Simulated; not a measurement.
# V_F in KPF6 (R-3), charge +1, part 2 of 2

How does the lattice of KPF6 (R-3) respond to V_F at charge +1, and which states lie at the filling edge? The model is a cell of 64 host atoms with 1 F taken out.

Plane-wave PAW DFT, PBEsol; relaxation and single points of a defect supercell at fixed charge in a uniform background.

So far: The structure; Relaxation, PBEsol.

### Step 3. Single point

Level of this step: plane-wave PAW DFT, PBEsol; single point of a charged defect supercell on the structure relaxed with PBEsol.

This run also reports how far each state near the gap is spread.

qp1.point/input.yaml

```yaml
crystal:
  checkpoint: "../qp1.relax.run"
  host: checkpoint
total_charge: 1
basis:
  ecutwfc: 420
  xc_grid: 2
hamiltonian:
  xc: pbesol
kpoints:
  mp_grid: { grid: [1, 1, 1], shift: [0.25, 0.25, 0.25] }
scf:
  occupations: { method: fixed }
  max_iter: 80
output:
  forces: true
  eigenvalues: true
  charged_corrections:
    epsilon: [1.88, 1.88, 1.92]
    static_epsilon: [7.64, 7.64, 5.17]
    defect_position: [0.631754, 0.461405, 0.609064]
  eigenstates: { localisation: true }
  populations: true
  band_densities: [{ bands: [v1, v1] }, { bands: [c1, c1] }]
  write_density: true
  write_potential: true
  volumetric_format: npy
checkpoint:
  read: "../qp1.relax.run"
  write: "../qp1.point.run"
  compress: false
  write_wavefunctions: false
  write_every: 100000
```

Launch:

```sh
$ dft run input.yaml --threads 4 --pin off --max-ram 6594MiB --backend cpu --events-out ev --progress --plain --runs-dir out
```

Numbers of over 12 decimals in the logs are rounded to 6 here.

Output:

```text
[...]
crystal.checkpoint: the structure is that of <dir>, a `relax` run, at its step 14: its result, under pbesol at a charge of 1 e; 63 atoms read, 0 with a starting moment; crystal.structure_sha256 for this input is
[...]
Crystal: 63 atoms, lattice volume = 872.244 Å³
Basis set: ecut = 420 eV, 17013 PW (Γ), exchange–correlation on 144×144×144 points (8 copies of the dense FFT grid, shifted against one another)
Bands: 283, of which v1, the nominal top of the filled ones, is band 220 counted from 1 (219 counted from 0)
Symmetry: 1 space group operations
[...]
k-points: 1
[...]
Stability of the state it starts from, as read at its close in the unpolarized treatment: not read negative (Ritz values of 1 − χ₀K, real part plus size of imaginary part, from 1.0 to 1.2, by its mixing steps under no symmetry)
[...]
SCF iter   1: F=—  HF=-55719.748003 eV  |F-HF|=—  |Δ(HF+E_count)|=         —  Δρ=3.10e-6  dr2=5.53e-8  ethr=3.98e-11  ⟨swp⟩=3.0  Hψ=685  notcnv=0
[...]
SCF iter   2: F=-55719.748003 eV  HF=-55719.748003 eV  |F-HF|=6.24e-9  |Δ(HF+E_count)|=   2.50e-9  Δρ=8.66e-7  dr2=8.55e-9  ethr=1.26e-11  ⟨swp⟩=10.0  Hψ=1751  notcnv=0
SCF 1 converged in 2 iterations: F = -55719.748003 eV  dr2 = 8.55e-9
[...]
SCF converged after 2 iterations
Free energy (F): -55719.748003 eV
[...]
Internal energy: -55719.748003 eV  (E = F + TS)
E sigma→0 (E₀):  -55719.748003 eV
Fermi energy:    0.480010 eV
[...]
--- Forces (eV/Å), atoms counted from 1 ---
  atom   1  K      0.00001292     0.00050197     0.00007026
  atom   2  P     -0.00199566    -0.00056338    -0.01142530
  [... 11 atoms left out ...]
  atom  14  F      0.00273671     0.00415040    -0.00012695
  [... 17 atoms left out ...]
  atom  32  F      0.00060325     0.00339757    -0.00236856
  [... 4 atoms left out ...]
  atom  37  F      0.00201181     0.00051982    -0.00212495
  [... 3 atoms left out ...]
  atom  41  K     -0.00039348     0.00040112     0.00070581
  [... 2 atoms left out ...]
  atom  44  F     -0.00284263     0.00007557    -0.00044587
  atom  45  F      0.00198484     0.00094517    -0.00166329
  [... 5 atoms left out ...]
  atom  51  F      0.00205904    -0.00490255    -0.00069901
  [... 4 atoms left out ...]
  atom  56  K      0.00044041     0.00073450     0.00025964
  atom  57  P     -0.00841846     0.00028444     0.00538518
  [... 4 atoms left out ...]
  atom  62  F     -0.00185455     0.00018643     0.00019330
  [... 1 atom left out ...]
  max |Σ_I F_I| component: 1.91e-5 eV/Å
[...]
F Makov-Payne    = n/a  (the rows are of the electrons' constant alone; dft place-levels tells what screens the charge)
[...]
--- Band table (eV) ---
[...]
--- Löwdin populations: 63 sites ---
  site symbol       q [e]
     0      K      8.1688
     1      P      2.5982
  [... 11 atoms left out ...]
    13      F      7.3610
  [... 17 atoms left out ...]
    31      F      7.4125
  [... 4 atoms left out ...]
    36      F      7.4174
  [... 3 atoms left out ...]
    40      K      8.1677
  [... 2 atoms left out ...]
    43      F      7.4609
    44      F      7.4566
  [... 5 atoms left out ...]
    50      F      7.3662
  [... 4 atoms left out ...]
    55      K      8.1690
    56      P      2.5289
  [... 4 atoms left out ...]
    61      F      7.4580
  [... 1 atom left out ...]
  spilling = 0.008647 (of n_electrons = 440.000000)
--- Band densities, each state counted as filled ---
  window                                       electrons  max residual (eV)  cut levels
  bands: [v1, v1]                               2.000000             1.7e-9           0
  bands: [c1, c1]                               2.000000             1.4e-4           0
```

It took 11 s on 4 threads of Arm Neoverse V2, shared host; peak memory 1.5 GiB.

States next to the filling edge at the first k-point, on the run's own zero (eigenstates.tsv). The participation number counts the atoms that a state is spread over, of 63; bands count from 0.

| spin | band | energy (eV) | occupation | participation | largest share on | share |
| --- | --- | --- | --- | --- | --- | --- |
| both | 214 | 0.302 | 2.00 | 23.2 | F20 | 0.08 |
| both | 215 | 0.307 | 2.00 | 22.4 | F61 | 0.07 |
| both | 216 | 0.316 | 2.00 | 23.2 | F31 | 0.09 |
| both | 217 | 0.401 | 2.00 | 24.3 | F8 | 0.08 |
| both | 218 | 0.410 | 2.00 | 23.2 | F39 | 0.06 |
| both | 219 | 0.480 | 2.00 | 34.7 | F61 | 0.05 |
| both | 220 | 7.221 | 0.00 | 7.9 | P57 | 0.24 |
| both | 221 | 8.484 | 0.00 | 55.6 | P2 | 0.04 |
| both | 222 | 8.854 | 0.00 | 30.6 | P57 | 0.08 |
| both | 223 | 8.976 | 0.00 | 41.9 | P26 | 0.06 |
| both | 224 | 9.237 | 0.00 | 20.0 | P2 | 0.16 |

Under PBEsol at one point at (¼, ¼, ¼), the highest filled state is spread over 35 of 63 atoms, and the lowest empty one, 6.74 eV above it, is spread over 8 of 63 atoms.

Löwdin populations of the atoms near the centre, and their excess over far atoms of the same element, which can also hold differences between inequivalent host sites (the log counts sites from 0):

| atom | distance from the centre (Å) | electrons | excess |
| --- | --- | --- | --- |
| F51 | 1.22 | 7.366 | -0.090 |
| P57 | 1.77 | 2.529 | -0.069 |
| F14 | 2.11 | 7.361 | -0.096 |
| F32 | 2.26 | 7.413 | -0.044 |
| F37 | 2.47 | 7.417 | -0.039 |
| F44 | 2.85 | 7.461 | 0.004 |
| F45 | 2.97 | 7.457 | 0.000 |
| K56 | 3.04 | 8.169 | -0.003 |

Smooth density of the highest filled band in the ac plane at fractional y = 0.463, through the centre, with atoms of F and P within 0.45 Å of it.

Ten steps, logarithmic in the rise over the least value, from '_' (0.00 Å⁻³) to '@' (0.13 Å⁻³), each cell a mean:
```
______________________________________________________
________________..::..____________________..::::______
--==--..________..::______..--==..________::--::....__
==++--..____________....__::====::________..__::::....
::--::______________..____..::::..____________::::____
....__________________________________________________
____......____________________________________________
__..--++--____________________________________________
__--##%%++::..________________________________________
__::**%%%%++::______________________________..::::____
____::**##==..______________________________..----..__
____..::::..________________________________..::::..__
______________________________________________________
__..________________________________________....______
--==--..__________________________________......______
==++--..______________________________________....__..
::--::________________________________________....__..
______________________________________________________
____..::..____________________......__________________
__::==**==____________________--++==..________________
__==%%@@**--..______________..++%%##==::______________
__--##@@@@**::______..______..==**@@##==..____....____
____::####++::____..::..________--**++::____..::::..__
____..----::______..::..________..::..______..::::____
```
Columns run along a (9.7 Å), rows up along c (9.7 Å). Atoms in or near the plane, at fractional coordinates: F at (0.13, 0.11), F at (0.13, 0.60), P at (0.00, 0.99), P at (0.00, 0.49), F at (0.63, 0.11), P at (0.50, 0.00), P at (0.48, 0.50).

Smooth density of the lowest empty band in the ac plane at fractional y = 0.463, through the centre, with atoms of F and P within 0.45 Å of it.

Ten steps, logarithmic in the rise over the least value, from '_' (0.00 Å⁻³) to '@' (0.23 Å⁻³), each cell a mean:
```
________________________........______________________
______________________________________________________
______________________________________________________
______________________________________________________
__________________________________......______________
______________________..........::::......____________
________________..........::::----::::::....__________
______________........__..::======----::::....________
________..____......__....==****++==----::....________
____..--==____..::....--==##%%##++------::....________
....__::::__..::----==++##@@@@%%--..::--::..__________
....________::--==++##%%%%@@@@##::....::::..________..
..________..::--==**%%@@%%%%%%++..__..::::..________..
__________..::--==++**####**++::____......__________..
__________..::----::--------::............____________
__________..::::::....____..............______________
__________..::::::......................______________
__________............................________________
____________....................______________________
______________________________________________________
______....______________________--::__________________
______....______________________--..__________________
______________________________________________________
____________________________....______________________
```
Columns run along a (9.7 Å), rows up along c (9.7 Å). Atoms in or near the plane, at fractional coordinates: F at (0.13, 0.11), F at (0.13, 0.60), P at (0.00, 0.99), P at (0.00, 0.49), F at (0.63, 0.11), P at (0.50, 0.00), P at (0.48, 0.50).

Electrostatic potential energy in the ac plane at fractional y = 0.463, through the centre, with atoms of F and P within 0.45 Å of it. With pseudopotentials it is smooth inside the atoms' cores, unlike the true potential.

Ten even steps from '0' (-45 eV) to '9' (10 eV), each cell a mean:
```
026899999985000489999999720
358999999987434689999998752
768999999878876689999986787
889999999989998899999987899
999999999999999999999999999
999999999999999999999999999
999999999999999999999999999
999779999999999999999999999
995116999998888999999999999
772016999987667899999999988
344359999975214788999999864
016899999862001678999999740
026899999861002789999999730
358999999875346899999998853
768999999988777999999998887
889999999999889999999998999
999999999999999999999999999
999999999999999999999999999
999999999999999999999999999
999779999999999976799999999
994116999999999721389999999
772016999999877400399999988
244359999997522544899999864
016899999986100379999999730
```
Columns run along a (9.7 Å; values clipped at the 3rd and 97th percentile), rows up along c (9.7 Å). Atoms in or near the plane, at fractional coordinates: F at (0.13, 0.11), F at (0.13, 0.60), P at (0.00, 0.99), P at (0.00, 0.49), F at (0.63, 0.11), P at (0.50, 0.00), P at (0.48, 0.50).

From the caveats of place-levels on the PBEsol run of this state at one point at (¼, ¼, ¼), each cut to its opening words:

- charge +1: how wide its charge is, is not read beside other atoms or cores, and a band state would take no correction
- charge +1: its alignment with the host at atomic sites is doubtful: the mean over the far sites moves by +0.1970 eV from their farther parts to their nearer, more than [...]
- charge +1: its displacements don't fall off away from the defect: farther atoms stand 0.068 Å off the host's places

### Step 4. Results

```yaml
charge: +1
total_moment: none, the run has no spin polarisation
energy_gained_in_the_first_finished_relaxation_of_this_state_as_set_up: 4.18 eV, from the randomly displaced start
largest_displacement_from_the_ideal_sites: 1.12 Å
atoms_nearest_to_the_centre: F 1.22, P 1.77, F 2.11, F 2.26, F 2.47, F 2.85 Å
correction_by_place_levels_image_charge_and_alignment_pbesol: 0.26 eV
highest_filled_state_at_the_first_k_point: spread over 35 of 63 atoms
lowest_empty_state_at_the_first_k_point: 6.74 eV above it, spread over 8 of 63 atoms
```

What this shows: At charge +1 the cell relaxes by 4.18 eV from its start (a figure that depends in part on that start) in its first finished relaxation; after the last one (PBEsol) atoms stand up to 1.12 Å from the ideal sites; at the first k-point the highest filled state is spread over 35 of 63 atoms and the lowest empty one lies 6.74 eV above it. place-levels (PBEsol) holds charge +1 at 0 μB, and puts (+1/0) at 4.27 eV above the valence top, with a gap of 7.25 eV. The energy fell by 4.183 eV from the randomly displaced start; against the sites as typed, F51 ends farthest off, by 1.12 Å, once the mean shift is taken out. Keep in mind: one k-point off the zone centre stands for the whole zone; PBEsol makes the gap too small and tends to spread out bound carriers.

[Logs are printed without paths, hosts, clocks, repeated set-up lines and the standing remarks that a program may print on its own settings, such as how far it seeks lower states.]

[Hosts, paths, dates, database ids (printed as entryN), source tags and the programs' standing remarks are cut or masked in the printed files.]

[A defect's name tells the site on which it was built; relaxed atoms can leave that site.]

[For some hosts the program warned that the k-mesh of the response run may be too coarse for force constants and the static dielectric constant; such warnings are not shown here.]
